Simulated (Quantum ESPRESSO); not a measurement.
# Angle-resolved view of bilayer T-TiS2, part 4 of 10

Aim: the bands that angle-resolved photoemission would see on bilayer T-TiS2, and the vacuum level.

Quantum ESPRESSO 7.5; DFT, PBE, plane waves, ultrasoft GBRV pseudopotentials, scalar-relativistic.

So far. Step 2 (The crystal that the slab is cut from: self-consistent …): The run ends at a pressure of 0.41 GPa, with forces up to 0.15 eV/Å. Step 4 (Projected DOS and spectra): The DOS rests on a finite mesh, so a small value at the Fermi level is uncertain. At the Fermi level the DOS is 0.46 states/eV a cell, and on the broadened curves S 3p holds 47 % of the total there.

### Step 5. Relaxing the atoms

System of this step: TiS2. The cell holds 6 atoms: 4 S and 2 Ti. Cell: a = 3.412 Å, b = 3.412 Å, c = 23.543 Å, α = 90.0°, β = 90.0°, γ = 120.0°. It derives from TiS2. How the cell was made: sheets cut from a layered crystal; 2 sheets. Regions: L1, 1 atom (1 S); L2, 1 atom (1 Ti); L3, 1 atom (1 S); rest, 3 atoms (2 S and 1 Ti). Vacuum lies along c.

The cut or typed positions aren't at rest, and spectra shift with geometry, so the relaxation comes first. A dispersion term is on, which sets the spacing of the sheets.

Input file relax.in:

```
&control
  calculation = 'vc-relax'
  prefix = 'pes'
  outdir = './tmp'
  pseudo_dir = './pp'
  tprnfor = .true.
  nstep = 45
  forc_conv_thr = 0.00117
/
&system
  ibrav = 0
  nat = 6
  ntyp = 2
  ecutwfc = 40.0
  ecutrho = 200.0
  occupations = 'smearing'
  nbnd = 32
  smearing = 'fd'
  degauss = 0.00147
  vdw_corr = 'dft-d3'
  dftd3_version = 4
/
&electrons
  conv_thr = 3.6e-08
  mixing_beta = 0.3
  electron_maxstep = 120
  mixing_mode = 'local-TF'
/
&ions
/
&cell
  cell_dofree = '2Dxy'
/
ATOMIC_SPECIES
S 32.0600 s_pbe_v1.4.uspp.F.UPF
Ti 47.8670 ti_pbe_v1.4.uspp.F.UPF
CELL_PARAMETERS angstrom
 3.412000000 0.000000000 0.000000000
 -1.706000000 2.954878678 0.000000000
 0.000000000 0.000000000 23.542500000
ATOMIC_POSITIONS crystal
S 0.333333333 0.666666667 0.681427206
Ti 0.000000000 0.000000000 0.620951471
S 0.666666667 0.333333333 0.560475735
S 0.333333333 0.666666667 0.439524265
Ti 0.000000000 0.000000000 0.379048529
S 0.666666667 0.333333333 0.318572794
K_POINTS automatic
6 6 1 0 0 0
```

Launch:

```
OMP_NUM_THREADS=1 mpirun -n 4 pw.x -nk 4 -in relax.in > relax.out
```

The program printed:

```text
[banner, memory and clock lines left out]
Program PWSCF v.7.5 starts

          URL

     Message from routine setup:
     using ibrav=0 with symmetry is DISCOURAGED, use correct ibrav instead

     G-vector sticks info

     bravais-lattice index     =            0
     lattice parameter (alat)  =       6.4477  a.u.
     unit-cell volume          =    1601.7615 (a.u.)^3
     number of atoms/cell      =            6
     number of atomic types    =            2
     number of electrons       =        48.00
     number of Kohn-Sham states=           32
     kinetic-energy cutoff     =      40.0000  Ry
     charge density cutoff     =     200.0000  Ry
     scf convergence threshold =      3.6E-08
     mixing beta               =       0.3000
     number of iterations used =            8  local-TF  mixing
     energy convergence thresh.=      1.0E-04
     force convergence thresh. =      1.2E-03
     press convergence thresh. =      5.0E-01
     Exchange-correlation=  SLA  PW   PBX  PBC
                           (   1   4   3   4   0   0   0)
     nstep                     =           45

     celldm(1)=   6.447746  celldm(2)=   0.000000  celldm(3)=   0.000000
     celldm(4)=   0.000000  celldm(5)=   0.000000  celldm(6)=   0.000000

     crystal axes: (cart. coord. in units of alat)
               a(1) = (   1.000000   0.000000   0.000000 )
               a(2) = (  -0.500000   0.866025   0.000000 )
               a(3) = (   0.000000   0.000000   6.899912 )

     reciprocal axes: (cart. coord. in units 2 pi/alat)
               b(1) = (  1.000000  0.577350 -0.000000 )
               b(2) = (  0.000000  1.154701  0.000000 )
               b(3) = (  0.000000 -0.000000  0.144929 )

     PseudoPot. # 1 for S  read from file:
     ./pp/s_pbe_v1.4.uspp.F.UPF
     Pseudo is Ultrasoft + core correction, Zval =  6.0
     Generated by new atomic code, or converted to UPF format
     Using radial grid of  907 points,  6 beta functions with:
                l(1) =   0
                l(2) =   0
                l(3) =   1
                l(4) =   1
                l(5) =   2
                l(6) =   2
     Q(r) pseudized with  8 coefficients,  rinner =    1.300   1.300   1.300
                                                       1.300   1.300

     PseudoPot. # 2 for Ti read from file:
     ./pp/ti_pbe_v1.4.uspp.F.UPF
     Pseudo is Ultrasoft + core correction, Zval = 12.0
     Generated by new atomic code, or converted to UPF format
     Using radial grid of  851 points,  6 beta functions with:
                l(1) =   0
                l(2) =   0
                l(3) =   1
                l(4) =   1
                l(5) =   2
                l(6) =   2
     Q(r) pseudized with  6 coefficients,  rinner =    1.000   1.000   1.000
                                                       1.000   1.000

     atomic species   valence    mass     pseudopotential
     S                 6.00    32.06000     S ( 1.00)
     Ti               12.00    47.86700     Ti( 1.00)

     12 Sym. Ops., with inversion, found

   Cartesian axes

     site n.     atom                  positions (alat units)
         1        S      tau(   1) = (  -0.0000000   0.5773503   4.7017878  )
         2        Ti     tau(   2) = (   0.0000000   0.0000000   4.2845106  )
         3        S      tau(   3) = (   0.5000000   0.2886751   3.8672333  )
         4        S      tau(   4) = (  -0.0000000   0.5773503   3.0326788  )
         5        Ti     tau(   5) = (   0.0000000   0.0000000   2.6154015  )
         6        S      tau(   6) = (   0.5000000   0.2886751   2.1981243  )

     DFT-D3 Dispersion Correction (3-body terms):
       Reference C6 values for interpolation:

         atom   Coordination number   C6
         S          0.000           268.01
         S          0.995           261.99
         S          1.990           251.62
         Ti         0.000          2723.84
         Ti         1.830           604.00
         Ti         3.868           643.18

       Values used:

         atom   Coordination number  R0_AB[au]  C6      C8
         S          3.289            3.128    251.62  12327.25
         Ti         7.877            3.557    643.18  76289.64
         S          3.397            3.128    251.62  12327.25
         S          3.397            3.128    251.62  12327.25
         Ti         7.877            3.557    643.18  76289.64
         S          3.289            3.128    251.62  12327.25

         Molecular C6 ( Ry / a.u.^6 ) =     12928.38

     number of k points=     7  Fermi-Dirac smearing, width (Ry)=  0.0015
                       cart. coord. in units 2pi/alat
        k(    1) = (   0.0000000   0.0000000   0.0000000), wk =   0.0555556
        k(    2) = (   0.0000000   0.1924501   0.0000000), wk =   0.3333333
        k(    3) = (   0.0000000   0.3849002   0.0000000), wk =   0.3333333
        k(    4) = (   0.0000000  -0.5773503   0.0000000), wk =   0.1666667
        k(    5) = (   0.1666667   0.2886751   0.0000000), wk =   0.3333333
        k(    6) = (   0.1666667   0.4811252   0.0000000), wk =   0.6666667
        k(    7) = (   0.3333333   0.5773503   0.0000000), wk =   0.1111111

     Dense  grid:    76683 G-vectors     FFT dimensions: (  30,  30, 216)

     Smooth grid:    54665 G-vectors     FFT dimensions: (  25,  25, 180)

     Check: negative core charge=   -0.000002

     Initial potential from superposition of free atoms

     starting charge      45.9998, renormalised to      48.0000

     negative rho (up, down):  6.123E-03 0.000E+00
     Starting wfcs are   36 randomized atomic wfcs

     per-process dynamical memory:    75.9 Mb

     Self-consistent Calculation

     iteration #  1     ecut=    40.00 Ry     beta= 0.30
     Davidson diagonalization with overlap
     ethr =  1.00E-02,  avg # of iterations =  2.3

     Threshold (ethr) on eigenvalues was too large:
     Diagonalizing with lowered threshold

     Davidson diagonalization with overlap
     ethr =  6.82E-04,  avg # of iterations =  2.0

     negative rho (up, down):  4.930E-03 0.000E+00

     total energy              =    -335.67662909 Ry
     estimated scf accuracy    <       0.41430582 Ry

     iteration #  2     ecut=    40.00 Ry     beta= 0.30
     Davidson diagonalization with overlap
     ethr =  8.63E-04,  avg # of iterations =  1.0

     negative rho (up, down):  3.483E-03 0.000E+00

     total energy              =    -335.58206098 Ry
     estimated scf accuracy    <       0.28106472 Ry

     iteration #  3     ecut=    40.00 Ry     beta= 0.30
     Davidson diagonalization with overlap
[...]
./pp/s_pbe_v1.4.uspp.F.UPF
     Pseudo is Ultrasoft + core correction, Zval =  6.0
     Generated by new atomic code, or converted to UPF format
     Using radial grid of  907 points,  6 beta functions with:
                l(1) =   0
                l(2) =   0
                l(3) =   1
                l(4) =   1
                l(5) =   2
                l(6) =   2
     Q(r) pseudized with  8 coefficients,  rinner =    1.300   1.300   1.300
                                                       1.300   1.300

     PseudoPot. # 2 for Ti read from file:
     ./pp/ti_pbe_v1.4.uspp.F.UPF
     Pseudo is Ultrasoft + core correction, Zval = 12.0
     Generated by new atomic code, or converted to UPF format
     Using radial grid of  851 points,  6 beta functions with:
                l(1) =   0
                l(2) =   0
                l(3) =   1
                l(4) =   1
                l(5) =   2
                l(6) =   2
     Q(r) pseudized with  6 coefficients,  rinner =    1.000   1.000   1.000
                                                       1.000   1.000

     atomic species   valence    mass     pseudopotential
     S                 6.00    32.06000     S ( 1.00)
     Ti               12.00    47.86700     Ti( 1.00)

     12 Sym. Ops., with inversion, found

   Cartesian axes

     site n.     atom                  positions (alat units)
         1        S      tau(   1) = (  -0.0000000   0.5676381   4.7050328  )
         2        Ti     tau(   2) = (  -0.0000000  -0.0000000   4.2809713  )
         3        S      tau(   3) = (   0.4915890   0.2838190   3.8605987  )
         4        S      tau(   4) = (  -0.0000000   0.5676381   3.0393134  )
         5        Ti     tau(   5) = (   0.0000000   0.0000000   2.6189408  )
         6        S      tau(   6) = (   0.4915890   0.2838190   2.1948793  )

     DFT-D3 Dispersion Correction (3-body terms):
       Reference C6 values for interpolation:

         atom   Coordination number   C6
         S          0.000           268.01
         S          0.995           261.99
         S          1.990           251.62
         Ti         0.000          2723.84
         Ti         1.830           604.00
         Ti         3.868           643.18

       Values used:

         atom   Coordination number  R0_AB[au]  C6      C8
         S          3.351            3.128    251.62  12327.25
         Ti         8.267            3.557    643.18  76289.64
         S          3.487            3.128    251.62  12327.25
         S          3.487            3.128    251.62  12327.25
         Ti         8.267            3.557    643.18  76289.64
         S          3.351            3.128    251.62  12327.25

         Molecular C6 ( Ry / a.u.^6 ) =     12928.38

     number of k points=     7  Fermi-Dirac smearing, width (Ry)=  0.0015
                       cart. coord. in units 2pi/alat
        k(    1) = (   0.0000000   0.0000000   0.0000000), wk =   0.0555556
        k(    2) = (  -0.0000000   0.1957429   0.0000000), wk =   0.3333333
        k(    3) = (  -0.0000000   0.3914857   0.0000000), wk =   0.3333333
        k(    4) = (   0.0000000  -0.5872286   0.0000000), wk =   0.1666667
        k(    5) = (   0.1695183   0.2936143   0.0000000), wk =   0.3333333
        k(    6) = (   0.1695183   0.4893572   0.0000000), wk =   0.6666667
        k(    7) = (   0.3390366   0.5872286   0.0000000), wk =   0.1111111

     Dense  grid:    74019 G-vectors     FFT dimensions: (  30,  30, 216)

     Smooth grid:    52949 G-vectors     FFT dimensions: (  25,  25, 180)

     Check: negative core charge=   -0.000002

     Initial potential from superposition of free atoms

     starting charge      45.9998, renormalised to      48.0000

[...]
Starting wfcs are   36 randomized atomic wfcs

     per-process dynamical memory:    74.6 Mb

     Self-consistent Calculation

[...]
total energy              =    -335.60208148 Ry
[...]
iteration # 14     ecut=    40.00 Ry     beta= 0.30
     Davidson diagonalization with overlap
     ethr =  1.87E-08,  avg # of iterations =  1.6

     negative rho (up, down):  5.616E-03 0.000E+00

     total energy              =    -335.60208255 Ry
     estimated scf accuracy    <       0.00000193 Ry

     iteration # 15     ecut=    40.00 Ry     beta= 0.30
     Davidson diagonalization with overlap
     ethr =  4.01E-09,  avg # of iterations =  2.0

     negative rho (up, down):  5.609E-03 0.000E+00

     total energy              =    -335.60208295 Ry
     estimated scf accuracy    <       0.00000025 Ry

     iteration # 16     ecut=    40.00 Ry     beta= 0.30
     Davidson diagonalization with overlap
     ethr =  5.19E-10,  avg # of iterations =  2.9

     negative rho (up, down):  5.612E-03 0.000E+00

     total energy              =    -335.60208298 Ry
     estimated scf accuracy    <       0.00000005 Ry

     iteration # 17     ecut=    40.00 Ry     beta= 0.30
     Davidson diagonalization with overlap
     ethr =  1.04E-10,  avg # of iterations =  3.9

     negative rho (up, down):  5.625E-03 0.000E+00

     total energy              =    -335.60208299 Ry
     estimated scf accuracy    <       0.00000003 Ry

     iteration # 18     ecut=    40.00 Ry     beta= 0.30
     Davidson diagonalization with overlap
     ethr =  7.24E-11,  avg # of iterations =  2.0

     negative rho (up, down):  5.620E-03 0.000E+00

     total energy              =    -335.60208299 Ry
     estimated scf accuracy    <          4.1E-09 Ry

     iteration # 19     ecut=    40.00 Ry     beta= 0.30
     Davidson diagonalization with overlap
     ethr =  8.50E-12,  avg # of iterations =  2.3

     negative rho (up, down):  5.612E-03 0.000E+00

     total energy              =    -335.60208299 Ry
     estimated scf accuracy    <          4.9E-09 Ry

     iteration # 20     ecut=    40.00 Ry     beta= 0.30
     Davidson diagonalization with overlap
     ethr =  8.50E-12,  avg # of iterations =  2.0

     negative rho (up, down):  5.612E-03 0.000E+00

     total energy              =    -335.60208300 Ry
     estimated scf accuracy    <          4.8E-10 Ry

     iteration # 21     ecut=    40.00 Ry     beta= 0.30
     Davidson diagonalization with overlap
     ethr =  9.99E-13,  avg # of iterations =  2.9

     negative rho (up, down):  5.611E-03 0.000E+00

     End of self-consistent calculation

          k = 0.0000 0.0000 0.0000 (  6605 PWs)   bands (ev):

[...]
k =-0.0000 0.1957 0.0000 (  6657 PWs)   bands (ev):

[...]
k =-0.0000 0.3915 0.0000 (  6633 PWs)   bands (ev):

[...]
k = 0.0000-0.5872 0.0000 (  6610 PWs)   bands (ev):

[...]
k = 0.1695 0.2936 0.0000 (  6617 PWs)   bands (ev):

[...]
k = 0.1695 0.4894 0.0000 (  6586 PWs)   bands (ev):

   -56.5202 -56.5202 -32.8524 -32.8524 -32.7743 -32.7743 -32.7414 -32.7414
   -11.2401 -11.0830 -10.9480 -10.9028  -3.8948  -3.8529  -3.3577  -3.0761
    -2.1114  -1.9596  -1.9318  -1.7572  -1.4993  -1.3433  -1.0349  -0.7787
     1.7466   1.9204   2.5813   2.7141   2.9340   2.9677   4.0372   4.1468

          k = 0.3390 0.5872 0.0000 (  6576 PWs)   bands (ev):

   -56.5183 -56.5183 -32.8254 -32.8254 -32.8248 -32.8248 -32.7377 -32.7376
   -10.9478 -10.9478 -10.8120 -10.8120  -3.4275  -3.4275  -3.2764  -3.1806
    -3.1806  -2.9988  -1.9205  -1.5854  -1.5854  -1.5797  -1.3616  -1.3616
     2.3306   2.3379   2.6156   2.6156   2.8070   2.8070   4.2122   4.2122

     the Fermi energy is     1.0572 ev

!    total energy              =    -335.60208300 Ry
     estimated scf accuracy    <          3.2E-11 Ry
     smearing contrib. (-TS)   =      -0.00019964 Ry
     internal energy E=F+TS    =    -335.60188335 Ry

     The total energy is F=E-TS. E is the sum of the following terms:
     one-electron contribution =   -2014.17217937 Ry
     hartree contribution      =    1011.20741923 Ry
     xc contribution           =     -69.88115
[key lines of the parts left out:]
convergence has been achieved in  12 iterations
```

Run time: 3.9 min. Hardware: 4 MPI ranks of Intel Xeon Platinum 8259CL at 2.50GHz (Skylake/Cascade Lake), shared host; 15 min of CPU time.

The steps of the relaxation:

```tsv
step	energy less that of the first step (eV)	largest force (eV/Å)	volume (Å³)
1	0.0000	0.1218	237.36
2	-0.0081	0.0555	236.34
3	-0.0143	0.0367	235.23
4	-0.0203	0.1162	233.56
5	-0.0243	0.1798	231.43
6	-0.0264	0.1662	230.35
7	-0.0291	0.0869	229.22
8	-0.0299	0.0213	229.22
9	-0.0300	0.0135	229.44
10	-0.0299	0.0140	229.44
```

```tsv
cell as run	before	after	change
a (Å)	3.412	3.355	-1.7 %
b (Å)	3.412	3.355	-1.7 %
```

The atoms that moved most (Å, along periodic axes as changes of fractional coordinates times the final cell, across vacuum about the mean position):

```tsv
atom	dx	dy	dz	length
S3	0.000	0.000	-0.023	0.023
S4	0.000	0.000	0.023	0.023
Ti2	0.000	0.000	-0.012	0.012
Ti5	0.000	0.000	0.012	0.012
S1	0.000	0.000	0.011	0.011
S6	0.000	0.000	-0.011	0.011
```

Numbers from this step:

```yaml
free_energy: -4566.0990 eV
fermi_energy: 1.057 eV
pressure: -0.04 GPa
```

The relaxation ends with a largest force of 0.014 eV/Å.

(Part 4 of 10 ends here.)

[Logs are printed without paths, hosts, clocks, repeated set-up lines and the standing remarks that a program may print on its own settings, such as how far it seeks lower states.]

[Hosts, paths, dates, database ids (printed as entryN), source tags and the programs' standing remarks are cut or masked in the printed files.]

[Maps of the electrostatic potential energy from the unnamed code leave out the sawtooth potential of an applied field or a dipole correction, so their vacuum need not be flat; work functions include it.]
